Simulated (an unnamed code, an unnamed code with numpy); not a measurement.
# Strain and the band edges of TiO2, part 2 of 2

Wanted: volume and shear deformation potentials of TiO2, with elastic constants from the same runs. The cell was relaxed beforehand at this level; its volume lies 1.2 % under that of the starting entry.

unnamed code; DFT PBEsol, scalar-relativistic, plane waves, PAW; PAW set soft_1.

So far, gap on the ground-state mesh (eV): step 2 (tighter thresholds) 1.64; step 3 (effective masses) 1.64.

**7. Strained cell: along x, -0.5 %**

The opposite sign, so that central differences cancel the even orders.

The cell differs from the one that the last finished run ended in (a 6.424 → 6.395 Å, b 6.424 → 6.395 Å, c 6.424 → 6.395 Å, α 94.7 → 95.2°, β 95.2 → 94.7°).

Contents of input.yaml:

```yaml
crystal:
  lattice:
    - [-4.3109783246, 4.3326415323, 1.8807270685]
    - [4.3109783246, -4.3326415323, 1.8807270685]
    - [4.3109783246, 4.3326415323, -1.8807270685]
  atoms:
    - { symbol: Ti, position: [0.2921704594, 0.005280924, 0.2974513835] }
    - { symbol: Ti, position: [0.005280924, 0.7078295406, 0.7131104646] }
    - { symbol: Ti, position: [0.994719076, 0.2921704594, 0.2868895354] }
    - { symbol: Ti, position: [0.7078295406, 0.994719076, 0.7025486165] }
    - { symbol: O, position: [0.4981192655, 0.151097424, 0.6492166895] }
    - { symbol: O, position: [0.1622081078, 0.8409482415, 0.0031563493] }
    - { symbol: O, position: [0.151097424, 0.5018807345, 0.6529781585] }
    - { symbol: O, position: [0.1590517585, 0.1622081078, 0.3212598664] }
    - { symbol: O, position: [0.8409482415, 0.8377918922, 0.6787401336] }
    - { symbol: O, position: [0.848902576, 0.4981192655, 0.3470218415] }
    - { symbol: O, position: [0.8377918922, 0.1590517585, 0.9968436507] }
    - { symbol: O, position: [0.5018807345, 0.848902576, 0.3507833105] }
kpoints:
  mp_grid: { grid: [6, 6, 6] }
hamiltonian:
  xc: pbesol
  pseudopotentials: { kind: paw, paw: { folder: soft_1 }, xc_functional: pbe }
scf:
  occupations: { method: gaussian, width: 0.01 }
  n_extra_bands: 11
output:
  forces: true
  stress: true
  eigenvalues: true
  eigenstates: { kpoints: [[0.0, 0.0, 0.0], [0.5, 0.5, 0.5]] }
  write_potential: true
  volumetric_format: npy
basis:
  ecutwfc: 600.0
relax:
  adjacent_minimum: "off"
  f_tol: 0.002
  max_steps: 30
```

Run with:

```
$ dft run input.yaml --threads 4 --pin off --max-ram 10240MiB --backend cpu --events-out ev --progress --plain --runs-dir out
```

Numbers of over 12 decimals in the logs are rounded to 6 here.

The program printed:

```text
[...]
Crystal: 12 atoms, lattice volume = 140.512 Å³
Basis set: ecut = 600 eV, 4731 PW (Γ), exchange–correlation on 108×108×108 points (8 copies of the dense FFT grid, shifted against one another)
Bands: 59, of which v1, the nominal top of the filled ones, is band 48 counted from 1 (47 counted from 0)
Symmetry: 4 space group operations
[...]
- { symbol: O, position: [0.498718, 0.151395, 0.650113] }
    - { symbol: O, position: [0.162209, 0.840409, 0.00261804] }
    - { symbol: O, position: [0.150821, 0.501252, 0.652073] }
    - { symbol: O, position: [0.159639, 0.162205, 0.321844] }
    - { symbol: O, position: [0.840361, 0.837795, 0.678156] }
    - { symbol: O, position: [0.849179, 0.498748, 0.347927] }
    - { symbol: O, position: [0.837791, 0.159591, 0.997382] }
    - { symbol: O, position: [0.501282, 0.848605, 0.349887] }
[key lines of the parts left out:]
SCF converged after 7 iterations
Free energy (F): -14399.041211 eV
Fermi energy:    7.652940 eV
P = ⅓ Tr σ = 0.9283 GPa (9.283 kbar)
```

The job ended after 2 min (4 threads of Arm Neoverse V1, shared host; peak memory 1.1 GiB; 8 min of CPU time).

Step by step:

```tsv
step	energy less that of the first step (eV)	largest force component (eV/Å)
1	0.0000	0.1207
2	-0.0009	0.0386
3	-0.0010	0.0045
4	-0.0010	0.0030
5	-0.0011	0.0009
6	-0.0011	0.0008
```

Forces are held to the 4 operations that the run works with; a distortion that breaks them can't arise in this run.

The atoms that moved most (Å):

```tsv
atom	dx	dy	dz	length
Ti2	-0.002	-0.010	0.000	0.010
Ti3	0.002	0.010	0.000	0.010
Ti4	0.010	-0.003	0.000	0.010
Ti1	-0.010	0.003	0.000	0.010
O7	-0.005	-0.002	0.000	0.006
O10	0.005	0.002	0.000	0.006
O5	0.003	0.005	0.000	0.006
O12	-0.003	-0.005	0.000	0.006
```

Final coordinates:

```xyz
12
Lattice="-4.3110 4.3326 1.8807 4.3110 -4.3326 1.8807 4.3110 4.3326 -1.8807" Properties=species:S:1:pos:R:3 pbc="T T T"
Ti    0.0360    2.5351    0.0000
Ti    6.1005    0.0358    0.0000
Ti   -1.7895    4.2968    1.8807
Ti    4.2750    1.7975    1.8807
O     1.3053    4.3215    0.0000
O     2.9350   -2.9271    1.8807
O     4.3218    1.3069    0.0000
O     1.3985    1.3833    0.0000
O     2.9125    2.9493    1.8807
O    -0.0108    3.0257    1.8807
O     1.3760    7.2597    0.0000
O     3.0057    0.0111    1.8807
```

From the run's Fermi level; bands 1 to 48 are filled. Levels at the listed points:

```tsv
k1	k2	k3	band 46 (eV)	band 47 (eV)	band 48 (eV)	band 49 (eV)	band 50 (eV)	band 51 (eV)
0	0	0	-1.755	-1.74	-1.521	0.8026	2.269	2.276
0.5	0.5	0.5	-1.99	-1.969	-0.8026	2.102	2.105	2.168
```

**8. Strained cell: along z, +0.5 %**

A stretch along z gives the potentials and stresses for that axis.

input.yaml, as its differences from that of step 7:

```diff
@@ -2,5 +2,5 @@
   lattice:
-    - [-4.3109783246, 4.3326415323, 1.8807270685]
-    - [4.3109783246, -4.3326415323, 1.8807270685]
-    - [4.3109783246, 4.3326415323, -1.8807270685]
+    - [-4.3326415323, 4.3326415323, 1.8901307039]
+    - [4.3326415323, -4.3326415323, 1.8901307039]
+    - [4.3326415323, 4.3326415323, -1.8901307039]
   atoms:
```

The program printed:

```text
[...]
Crystal: 12 atoms, lattice volume = 141.924 Å³
Basis set: ecut = 600 eV, 4759 PW (Γ), exchange–correlation on 108×108×108 points (8 copies of the dense FFT grid, shifted against one another)
Bands: 59, of which v1, the nominal top of the filled ones, is band 48 counted from 1 (47 counted from 0)
Symmetry: 8 space group operations
[...]
- { symbol: O, position: [0.498648, 0.151205, 0.649852] }
    - { symbol: O, position: [0.161796, 0.840414, 0.00221063] }
    - { symbol: O, position: [0.151205, 0.501352, 0.652557] }
    - { symbol: O, position: [0.159586, 0.161796, 0.321382] }
    - { symbol: O, position: [0.840414, 0.838204, 0.678618] }
    - { symbol: O, position: [0.848795, 0.498648, 0.347443] }
    - { symbol: O, position: [0.838204, 0.159586, 0.997789] }
    - { symbol: O, position: [0.501352, 0.848795, 0.350148] }
[key lines of the parts left out:]
SCF converged after 7 iterations
Free energy (F): -14399.040027 eV
Fermi energy:    7.515379 eV
P = ⅓ Tr σ = -1.0939 GPa (-10.939 kbar)
```

Run time: 71 s. Hardware: 4 threads; peak memory 0.92 GiB; 4.6 min of CPU time.

From the run's Fermi level; bands 1 to 48 are filled. Levels at the listed points:

```tsv
k1	k2	k3	band 46 (eV)	band 47 (eV)	band 48 (eV)	band 49 (eV)	band 50 (eV)	band 51 (eV)
0	0	0	-1.722	-1.722	-1.498	0.7971	2.239	2.239
0.5	0.5	0.5	-1.952	-1.952	-0.7971	2.078	2.078	2.137
```

**9. Strained cell: along z, -0.5 %**

The opposite sign, so that central differences cancel the even orders.

input.yaml, as its differences from that of step 8:

```diff
@@ -2,5 +2,5 @@
   lattice:
-    - [-4.3326415323, 4.3326415323, 1.8901307039]
-    - [4.3326415323, -4.3326415323, 1.8901307039]
-    - [4.3326415323, 4.3326415323, -1.8901307039]
+    - [-4.3326415323, 4.3326415323, 1.8713234332]
+    - [4.3326415323, -4.3326415323, 1.8713234332]
+    - [4.3326415323, 4.3326415323, -1.8713234332]
   atoms:
```

The program printed:

```text
[...]
Crystal: 12 atoms, lattice volume = 140.512 Å³
Basis set: ecut = 600 eV, 4727 PW (Γ), exchange–correlation on 108×108×108 points (8 copies of the dense FFT grid, shifted against one another)
Bands: 59, of which v1, the nominal top of the filled ones, is band 48 counted from 1 (47 counted from 0)
Symmetry: 8 space group operations
[...]
- { symbol: O, position: [0.497431, 0.151009, 0.648440] }
    - { symbol: O, position: [0.162782, 0.841633, 0.00441542] }
    - { symbol: O, position: [0.151009, 0.502569, 0.653578] }
    - { symbol: O, position: [0.158367, 0.162782, 0.321149] }
    - { symbol: O, position: [0.841633, 0.837218, 0.678851] }
    - { symbol: O, position: [0.848991, 0.497431, 0.346422] }
    - { symbol: O, position: [0.837218, 0.158367, 0.995585] }
    - { symbol: O, position: [0.502569, 0.848991, 0.351560] }
[key lines of the parts left out:]
SCF converged after 5 iterations
Free energy (F): -14399.040011 eV
Fermi energy:    7.687257 eV
P = ⅓ Tr σ = 1.1377 GPa (11.377 kbar)
```

The job ended after 60 s (4 threads; peak memory 0.92 GiB; 3.9 min of CPU time).

From the run's Fermi level; bands 1 to 48 are filled. Levels at the listed points:

```tsv
k1	k2	k3	band 46 (eV)	band 47 (eV)	band 48 (eV)	band 49 (eV)	band 50 (eV)	band 51 (eV)
0	0	0	-1.79	-1.79	-1.569	0.8506	2.269	2.269
0.5	0.5	0.5	-2	-2	-0.8506	2.077	2.077	2.149
```

**10. Deformation potentials**

Levels of different cells share no zero. Differences between bands need none; single edges are taken against the potential at the nuclei and a deep semicore band.

This step: DFT PBEsol, scalar-relativistic, plane waves, PAW; PAW set soft_1 (unnamed code with numpy post-processing).

Numbers from this step:

| Property | Result |
| --- | --- |
| modulus for uniform scaling (Voigt) | 194.9 GPa |
| conduction volume potential | 4.334 eV, from the deepest semicore band |
| valence volume potential | 2.615 eV, from the deepest semicore band |
| longitudinal constants | 235.6, 235.6, 351.1 GPa, along x, y and z of the run's Cartesian frame, ions relaxed |
| effective acoustic potentials | 6.98, 4.67 eV, electrons and holes, as the scattering model takes them: the volume part, with a shear part where a uniaxial potential or b and d were obtained; below cubic symmetry the r.m.s. over the strain directions that were run, each counted once |
| bulk modulus | 187 GPa |
| volume deformation potential of the gap | 1.719 eV, dE_gap/dlnV |
| pressure coefficient of the gap | -27.8 meV/GPa |

Central differences at +-0.005; hydro per unit volume strain; mean over a degenerate set; potential at the nuclei: smooth potential under a Gaussian of 0.2 Å, mean over atoms; neither reference gives absolute potentials. Deformation, by row:

```tsv
strain	band	point	kx (Å⁻¹)	ky (Å⁻¹)	kz (Å⁻¹)	dE/d(strain), from the electrostatic potential at the nuclei (eV)	the same from the deepest semicore band (eV)	lowest branch less the mean (eV)	highest branch less the mean (eV)
hydro	conduction	Γ	0	0	0	2.82	4.334	-	-
hydro	valence	M	0	-0.725	0	1.101	2.615	-	-
xx	conduction	Γ	0	0	0	7.889	8.965	-	-
xx	valence	M	0	-0.725	0	-0.489	0.586	-	-
zz	conduction	Γ	0	0	0	-6.487	-4.117	-	-
zz	valence	M	0	-0.725	0	4.211	6.581	-	-
```

One per cent more volume, by uniform scaling, moves the gap of 1.64 eV by +17 meV.

**11. Outcome**

| Property | Result |
| --- | --- |
| modulus for uniform scaling (Voigt) | 194.9 GPa |
| conduction volume potential | 4.334 eV, from the deepest semicore band |
| valence volume potential | 2.615 eV, from the deepest semicore band |
| longitudinal constants | 235.6, 235.6, 351.1 GPa, along x, y and z of the run's Cartesian frame, ions relaxed |
| effective acoustic potentials | 6.98, 4.67 eV, electrons and holes, as the scattering model takes them: the volume part, with a shear part where a uniaxial potential or b and d were obtained; below cubic symmetry the r.m.s. over the strain directions that were run, each counted once |
| bulk modulus | 187 GPa |
| volume deformation potential of the gap | 1.719 eV, dE_gap/dlnV |
| pressure coefficient of the gap | -27.8 meV/GPa |

In words: The gap changes by 1.72 eV per unit of uniform volume strain, and by -28 meV per GPa of hydrostatic pressure. Uniform shrinking of the cell narrows the gap. Pressure strains the axes unevenly, so the pressure coefficient follows from the strain along each axis and is not the volume potential over the bulk modulus. Differences between bands need no reference. Shifts of a single edge depend on the reference, and neither one used here is absolute. The PAW files were made for PBE, whichever functional acts on the valence electrons. Below cubic symmetry pressure strains the axes unequally, so the pressure coefficient is built from the potentials along the axes and differs from −a/B.

[Launcher and loader lines and one remark on files are left out of these logs.]

[Logs are printed without paths, hosts, clocks, repeated set-up lines and the standing remarks that a program may print on its own settings, such as how far it seeks lower states.]

[Hosts, paths, dates, database ids (printed as entryN), source tags and the programs' standing remarks are cut or masked in the printed files.]
